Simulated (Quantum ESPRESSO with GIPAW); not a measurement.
**Solid-state NMR of Cs2NaScF6 by GIPAW**

Aim: the magnetic shielding of every site in Cs2NaScF6.

Main program and level: Quantum ESPRESSO with GIPAW 8.0dev (patched build); DFT, PBEsol, plane-wave PAW (pslibrary 1.0.0 recipes), scalar-relativistic, GIPAW; a patched development version of the program.

### Step 1. The starting structure

It takes space group Fm-3m (No. 225, cubic). Conventional cell: a = 8.993 Å, b = 8.993 Å, c = 8.993 Å, α = 90.00°, β = 90.00°, γ = 90.00°. Nearest to Cs lie 12 F at 3.19 Å. Nearest to Sc lie 6 F at 2.04 Å. Na has 6 F at 2.46 Å nearest. Nearest to F lie 1 Sc at 2.04 Å and 1 Na at 2.46 Å and 4 Cs at 3.19 Å. Farther neighbours and most contacts between anions are not listed.

The cell is a computed entry of the Materials Project; it need not be the form that is stable at ambient conditions.

This structure had its atoms relaxed beforehand (DFT, PBEsol, plane-wave PAW (pslibrary 1.0.0 recipes), Quantum ESPRESSO with GIPAW), starting from the database entry, since shieldings follow bond lengths closely.

### Step 2. Ground state

First the ground state. The response equations take the occupied wavefunctions as exact, so conv_thr is set much tighter than for an energy. No empty states are asked for: the response is solved without them. The mesh has a spacing of 0.41 Å⁻¹ at most. The PAW files were made with ld1.x from the pslibrary 1.0.0 recipes, with GIPAW reconstruction switched on (the recipe of F and Cs slightly mended, as the packaged one fails to give a sound file).

Contents of scf.in:

```
&control
  calculation = 'scf'
  prefix = 'x'
  outdir = './tmp/'
  pseudo_dir = './'
/
&system
  ibrav = 0
  nat = 10
  ntyp = 4
  ecutwfc = 75
  ecutrho = 450
  nbnd = 40
/
&electrons
  conv_thr = 1.0d-10
  mixing_beta = 0.7
  electron_maxstep = 100
/
ATOMIC_SPECIES
  Cs 132.905 Cs.pbesol-spnd-kjpaw_psl.1.0.0-gipaw.UPF
  Sc 44.956 Sc.pbesol-spn-kjpaw_psl.1.0.0-gipaw.UPF
  Na 22.990 Na.pbesol-spn-kjpaw_psl.1.0.0-gipaw.UPF
  F 18.998 F.pbesol-n-kjpaw_psl.1.0.0-gipaw.UPF
CELL_PARAMETERS angstrom
  0.00000000 4.49644800 4.49644800
  4.49644800 0.00000000 4.49644800
  4.49644800 4.49644800 0.00000000
ATOMIC_POSITIONS crystal
  Cs 0.25000000 0.25000000 0.25000000
  Cs 0.75000000 0.75000000 0.75000000
  Sc 0.00000000 0.00000000 -0.00000000
  Na 0.50000000 0.50000000 0.50000000
  F 0.77353491 0.77353491 0.22646509
  F 0.77353491 0.22646509 0.77353491
  F 0.22646509 0.77353491 0.22646509
  F 0.22646509 0.77353491 0.77353491
  F 0.22646509 0.22646509 0.77353491
  F 0.77353491 0.22646509 0.22646509
K_POINTS automatic
  3 3 3 0 0 0
```

Run with:

```console
$ mpirun -np 4 pw.x -nk 4 -in scf.in > scf.out
```

Log:

```text
using ibrav=0 with symmetry is DISCOURAGED, use correct ibrav instead

     bravais-lattice index     =            0
     lattice parameter (alat)  =      12.0167  a.u.
     unit-cell volume          =    1226.9739 (a.u.)^3
     number of atoms/cell      =           10
     number of atomic types    =            4
     number of electrons       =        80.00
     number of Kohn-Sham states=           40
     kinetic-energy cutoff     =      75.0000  Ry
     charge density cutoff     =     450.0000  Ry
     scf convergence threshold =      1.0E-10
     mixing beta               =       0.7000
     number of iterations used =            8  plain     mixing
     Exchange-correlation= SLA-PW-PSX-PSC
                           (   1   4  10   8   0   0   0)
[...]
Cs                9.00   132.90500     Cs( 1.00)
     Sc               11.00    44.95600     Sc( 1.00)
     Na                9.00    22.99000     Na( 1.00)
     F                 7.00    18.99800     F ( 1.00)

     48 Sym. Ops., with inversion, found
[...]
number of k points=     4
[...]
Dense  grid:   197953 G-vectors     FFT dimensions: (  81,  81,  81)

     Smooth grid:   107395 G-vectors     FFT dimensions: (  72,  72,  72)

     Check: negative core charge=   -0.000002

     Initial potential from superposition of free atoms

     starting charge      79.9131, renormalised to      80.0000
     Starting wfcs are   49 randomized atomic wfcs

     Self-consistent Calculation

     iteration #  1     ecut=    75.00 Ry     beta= 0.70
     Davidson diagonalization with overlap
     ethr =  1.00E-02,  avg # of iterations =  1.0

     total energy              =   -1435.86624868 Ry
     estimated scf accuracy    <       1.34498242 Ry

     iteration #  2     ecut=    75.00 Ry     beta= 0.70
     Davidson diagonalization with overlap
     ethr =  1.68E-03,  avg # of iterations =  5.2

     total energy              =   -1436.23665149 Ry
     estimated scf accuracy    <       1.97769342 Ry

     iteration #  3     ecut=    75.00 Ry     beta= 0.70
     Davidson diagonalization with overlap
     ethr =  1.68E-03,  avg # of iterations =  4.8

     total energy              =   -1436.52989157 Ry
     estimated scf accuracy    <       0.04421321 Ry

[...]
total energy              =   -1436.59612278 Ry
[...]
iteration # 15     ecut=    75.00 Ry     beta= 0.70
     Davidson diagonalization with overlap
     ethr =  5.44E-11,  avg # of iterations =  7.0

     total energy              =   -1436.59612281 Ry
     estimated scf accuracy    <          3.4E-10 Ry

     iteration # 16     ecut=    75.00 Ry     beta= 0.70
     Davidson diagonalization with overlap
     ethr =  4.22E-13,  avg # of iterations = 10.8

     End of self-consistent calculation
     [one-electron energies left out]

!    total energy              =   -1436.59612282 Ry
     total all-electron energy =    -34182.775591 Ry
     estimated scf accuracy    <          5.7E-11 Ry

     The total energy is the sum of the following terms:
     one-electron contribution =    -307.57942104 Ry
     hartree contribution      =     197.29959579 Ry
     xc contribution           =    -130.84608776 Ry
     ewald contribution        =    -344.90681082 Ry
     one-center paw contrib.   =    -850.56339900 Ry

     convergence has been achieved in  16 iterations
[...]
JOB DONE.
```

Wall time 59 s (4 MPI ranks of Arm Neoverse V1, shared host); peak memory 1.5 GiB; 3.9 min of CPU time.

It converged in 16 cycles to an estimated accuracy of 6e-11 Ry, on 4 irreducible k-points.

### Step 3. Magnetic response

The job finds the current that a weak uniform field induces (applied as a long wave, q_gipaw) and the field that this current makes at each nucleus. On atoms with p or d valence electrons much of the paramagnetic part arises close to the nucleus, where the PAW partial waves rebuild the true states. pawproj makes the reconstruction use the PAW data sets' own projectors.

Contents of nmr.in:

```
&inputgipaw
  job = 'nmr'
  prefix = 'x'
  tmp_dir = './tmp/'
  restart_mode = 'from_scratch'
  verbosity = 'low'
  q_gipaw = 0.01
  spline_ps = .true.
  conv_threshold = 1.0d-11
  use_nmr_macroscopic_shape = .false.
  pawproj(1) = .true.
  pawproj(2) = .true.
  pawproj(3) = .true.
  pawproj(4) = .true.
/
```

Run with:

```console
$ mpirun -np 4 gipaw.x -in nmr.in > nmr.out
```

Log:

```text
[banner, memory and clock lines left out]
[a note of our patched build left out]

     Parallelizing q-star over 1 images

     IMPORTANT: XC functional enforced from input :
     Exchange-correlation= PBESOL
                           (   1   4  10   8   0   0   0)
     Any further DFT definition will be discarded
     Please, verify this is what you really want

     Check: negative core charge=   -0.000002
[...]
projs nearly linearly dependent: l=0  n1,n2= 1, 2  s=  0.99599683
[...]
alpha_pv=     94.5872 eV

     spline_ps is .false., expect some extrapolation errors

     q-space interpolation up to    90.00 Rydberg

     GIPAW job: nmr
     NMR macroscopic correction: no
[...]
Computing the magnetic susceptibility     isolve=0    ethr=  0.1000E-10
     Starting from scratch
     k-point #    1 of     4      pool #  1    cpu time:       2.4
[...]
End of magnetic susceptibility calculation

     f-sum rule (1st term):
           -73.8551          0.0000          0.0000
             0.0000        -73.8551          0.0000
             0.0000          0.0000        -73.8551

     f-sum rule (2nd term):
            -2.6517         -0.0000         -0.0000
            -0.0000         -2.6517          0.0000
            -0.0000          0.0000         -2.6517

     f-sum rule (should be   -76.4984):
           -76.5069          0.0000          0.0000
             0.0000        -76.5069          0.0000
             0.0000          0.0000        -76.5069

[... susceptibilities left out ...]
     Contributions to the NMR chemical shifts: -------------------------------

     Macroscopic shape contribution in ppm:                    0.00
             0.0000          0.0000          0.0000
             0.0000          0.0000          0.0000
             0.0000          0.0000          0.0000

     Core contribution in ppm:

     Atom  1  Cs  pos: (  0.353553  0.353553  0.353553)  core sigma:        5983.18
     Atom  2  Cs  pos: (  1.060660  1.060660  1.060660)  core sigma:        5983.18
     Atom  3  Sc  pos: (  0.000000  0.000000  0.000000)  core sigma:        1336.06
     Atom  4  Na  pos: (  0.707107  0.707107  0.707107)  core sigma:         376.66
     Atom  5  F   pos: (  0.707107  0.707107  1.093944)  core sigma:         305.83
     Atom  6  F   pos: (  0.707107  1.093944  0.707107)  core sigma:         305.83
     Atom  7  F   pos: (  0.707107  0.320270  0.707107)  core sigma:         305.83
     Atom  8  F   pos: (  1.093944  0.707107  0.707107)  core sigma:         305.83
     Atom  9  F   pos: (  0.707107  0.707107  0.320270)  core sigma:         305.83
     Atom 10  F   pos: (  0.320270  0.707107  0.707107)  core sigma:         305.83

     Bare contribution in ppm:

     Atom  1  Cs  pos: (  0.353553  0.353553  0.353553)  bare sigma:          96.19
[...]
Atom  2  Cs  pos: (  1.060660  1.060660  1.060660)  bare sigma:          96.19
[...]
Atom  3  Sc  pos: (  0.000000  0.000000  0.000000)  bare sigma:           2.08
[...]
Atom  4  Na  pos: (  0.707107  0.707107  0.707107)  bare sigma:         127.16
[...]
Atom  5  F   pos: (  0.707107  0.707107  1.093944)  bare sigma:          61.92
[...]
Atom  6  F   pos: (  0.707107  1.093944  0.707107)  bare sigma:          61.92
[...]
Atom  7  F   pos: (  0.707107  0.320270  0.707107)  bare sigma:          61.92
[...]
Atom  8  F   pos: (  1.093944  0.707107  0.707107)  bare sigma:          61.92
[...]
Atom  9  F   pos: (  0.707107  0.707107  0.320270)  bare sigma:          61.92
[...]
Atom 10  F   pos: (  0.320270  0.707107  0.707107)  bare sigma:          61.92
[...]
Diamagnetic contribution in ppm:

     Atom  1  Cs  pos: (  0.353553  0.353553  0.353553)  dia sigma:         -22.60
[...]
Atom  2  Cs  pos: (  1.060660  1.060660  1.060660)  dia sigma:         -22.60
[...]
Atom  3  Sc  pos: (  0.000000  0.000000  0.000000)  dia sigma:          -9.51
[...]
Atom  4  Na  pos: (  0.707107  0.707107  0.707107)  dia sigma:         108.23
[...]
Atom  5  F   pos: (  0.707107  0.707107  1.093944)  dia sigma:          42.98
[...]
Atom  6  F   pos: (  0.707107  1.093944  0.707107)  dia sigma:          42.98
[...]
Atom  7  F   pos: (  0.707107  0.320270  0.707107)  dia sigma:          42.98
[...]
Atom  8  F   pos: (  1.093944  0.707107  0.707107)  dia sigma:          42.98
[...]
Atom  9  F   pos: (  0.707107  0.707107  0.320270)  dia sigma:          42.98
[...]
Atom 10  F   pos: (  0.320270  0.707107  0.707107)  dia sigma:          42.98
[...]
Paramagnetic contribution in ppm:

     Atom  1  Cs  pos: (  0.353553  0.353553  0.353553)  para sigma:       -3111.25
[...]
Atom  2  Cs  pos: (  1.060660  1.060660  1.060660)  para sigma:       -3111.25
[...]
Atom  3  Sc  pos: (  0.000000  0.000000  0.000000)  para sigma:        -188.20
[...]
Atom  4  Na  pos: (  0.707107  0.707107  0.707107)  para sigma:         616.23
[...]
Atom  5  F   pos: (  0.707107  0.707107  1.093944)  para sigma:          57.85
[...]
Atom  6  F   pos: (  0.707107  1.093944  0.707107)  para sigma:          57.85
[...]
Atom  7  F   pos: (  0.707107  0.320270  0.707107)  para sigma:          57.85
[...]
Atom  8  F   pos: (  1.093944  0.707107  0.707107)  para sigma:          57.85
[...]
Atom  9  F   pos: (  0.707107  0.707107  0.320270)  para sigma:          57.85
[...]
Atom 10  F   pos: (  0.320270  0.707107  0.707107)  para sigma:          57.85
[...]
Paramagnetic US occ-occ contribution in ppm:

     Atom  1  Cs  pos: (  0.353553  0.353553  0.353553)  para_oo sigma:          -5.25
[...]
Atom  2  Cs  pos: (  1.060660  1.060660  1.060660)  para_oo sigma:          -5.25
[...]
Atom  3  Sc  pos: (  0.000000  0.000000  0.000000)  para_oo sigma:          -6.87
[...]
Atom  4  Na  pos: (  0.707107  0.707107  0.707107)  para_oo sigma:          -2.27
[...]
Atom  5  F   pos: (  0.707107  0.707107  1.093944)  para_oo sigma:           2.61
[...]
Atom  6  F   pos: (  0.707107  1.093944  0.707107)  para_oo sigma:           2.61
[...]
Atom  7  F   pos: (  0.707107  0.320270  0.707107)  para_oo sigma:           2.61
[...]
Atom  8  F   pos: (  1.093944  0.707107  0.707107)  para_oo sigma:           2.61
[...]
Atom  9  F   pos: (  0.707107  0.707107  0.320270)  para_oo sigma:           2.61
[...]
Atom 10  F   pos: (  0.320270  0.707107  0.707107)  para_oo sigma:           2.61
[...]
Paramagnetic US L_R Q_R contribution in ppm:

     Atom  1  Cs  pos: (  0.353553  0.353553  0.353553)  para_lq sigma:        2587.31
[...]
Atom  2  Cs  pos: (  1.060660  1.060660  1.060660)  para_lq sigma:        2587.31
[...]
Atom  3  Sc  pos: (  0.000000  0.000000  0.000000)  para_lq sigma:        -390.33
[...]
Atom  4  Na  pos: (  0.707107  0.707107  0.707107)  para_lq sigma:        -660.68
[...]
Atom  5  F   pos: (  0.707107  0.707107  1.093944)  para_lq sigma:        -323.09
[...]
Atom  6  F   pos: (  0.707107  1.093944  0.707107)  para_lq sigma:        -323.09
[...]
Atom  7  F   pos: (  0.707107  0.320270  0.707107)  para_lq sigma:        -323.09
[...]
Atom  8  F   pos: (  1.093944  0.707107  0.707107)  para_lq sigma:        -323.09
[...]
Atom  9  F   pos: (  0.707107  0.707107  0.320270)  para_lq sigma:        -323.09
[...]
Atom 10  F   pos: (  0.320270  0.707107  0.707107)  para_lq sigma:        -323.09
[...]
Total NMR chemical shifts in ppm: ---------------------------------------
     (adopting the Simpson convention for anisotropy and asymmetry)-----------

     Atom  1  Cs  pos: (  0.353553  0.353553  0.353553)  Total sigma:        5527.58
          5527.5831          0.0000         -0.0000
            -0.0000       5527.5831          0.0000
            -0.0000          0.0000       5527.5831

     Cs      1    anisotropy:      0.00    eta:    0.0000
[...]
Atom  2  Cs  pos: (  1.060660  1.060660  1.060660)  Total sigma:        5527.58
[... its tensor is left out ...]
     Atom  3  Sc  pos: (  0.000000  0.000000  0.000000)  Total sigma:         743.23
           743.2298          0.0000         -0.0000
             0.0000        743.2298         -0.0000
            -0.0000         -0.0000        743.2298

     Sc      3    anisotropy:      0.00    eta:    0.0000
[...]
Atom  4  Na  pos: (  0.707107  0.707107  0.707107)  Total sigma:         565.32
           565.3241          0.0000          0.0000
             0.0000        565.3241          0.0000
             0.0000          0.0000        565.3241

     Na      4    anisotropy:      0.00    eta:    0.0000
[...]
Atom  5  F   pos: (  0.707107  0.707107  1.093944)  Total sigma:         148.11
            82.5283          0.0000         -0.0000
            -0.0000         82.5283         -0.0000
            -0.0000          0.0000        279.2599

     F       5    anisotropy:    196.73    eta:    0.0000
[...]
Atom  6  F   pos: (  0.707107  1.093944  0.707107)  Total sigma:         148.11
[... its tensor is left out ...]
     Atom  7  F   pos: (  0.707107  0.320270  0.707107)  Total sigma:         148.11
[... its tensor is left out ...]
     Atom  8  F   pos: (  1.093944  0.707107  0.707107)  Total sigma:         148.11
[... its tensor is left out ...]
     Atom  9  F   pos: (  0.707107  0.707107  0.320270)  Total sigma:         148.11
[... its tensor is left out ...]
     Atom 10  F   pos: (  0.320270  0.707107  0.707107)  Total sigma:         148.11
[... its tensor is left out ...]
```

Wall time 9.3 min (4 MPI ranks); peak memory 0.89 GiB.

The f-sum rule is met to 0.0085 of 76.5 (0.01 %). Converged shieldings require that this miss be small, but a small miss does not prove them.

From the symmetric part of each tensor, with principal values σ11 ≤ σ22 ≤ σ33: σ_iso is their mean, the span is σ33 − σ11 and the skew 3(σ_iso − σ22)/span. (gipaw.x prints an anisotropy in another convention.)

```csv
site,atom no.,atoms in cell,σ_iso (ppm),span (ppm),skew
Cs,1,2,5528,0,-
Sc,3,1,743,0,-
Na,4,1,565.3,0.0,-
F,5,6,148.1,196.7,1.00
```

The macroscopic shape term is switched off. For a spherical sample the valence susceptibility of this run would add about 8 ppm to every site, a rough estimate, since the susceptibility converges slowly and lacks part of the PAW terms. Differences within the crystal don't depend on it, but shieldings of different compounds can't be compared to better than a few ppm without it.

Cs, Sc and Na sit on cubic site symmetry, where the tensor must be isotropic. An axis of order three or more runs through F, so two principal values coincide and the skew is ±1. In this run the largest span is that of F (site symmetry 4mm), with principal values 82.5, 82.5 and 279.3 ppm.

How the isotropic values are made up (ppm). The core part is that of the free atom's core; bare is the current of the smooth valence states; the last two are what the PAW spheres add to the diamagnetic and the paramagnetic current:

```csv
site,core,bare,"reconstruction, dia","reconstruction, para"
Cs,5983.2,96.2,-22.6,-529.2
Sc,1336.1,2.1,-9.5,-585.4
Na,376.7,127.2,108.2,-46.7
F,305.8,61.9,43.0,-262.6
```

(Continued in part 2 of 2.)

[Banner, clock, file and message-heading lines were taken out of the pw.x and gipaw.x logs.]

[Logs are printed without paths, hosts, clocks, repeated set-up lines and the standing remarks that a program may print on its own settings, such as how far it seeks lower states.]

[Hosts, paths, dates, database ids (printed as entryN), source tags and the programs' standing remarks are cut or masked in the printed files.]

[Where no reference line passes its bar on scatter, no shift is given, so a measured shift of this compound may stand uncompared.]
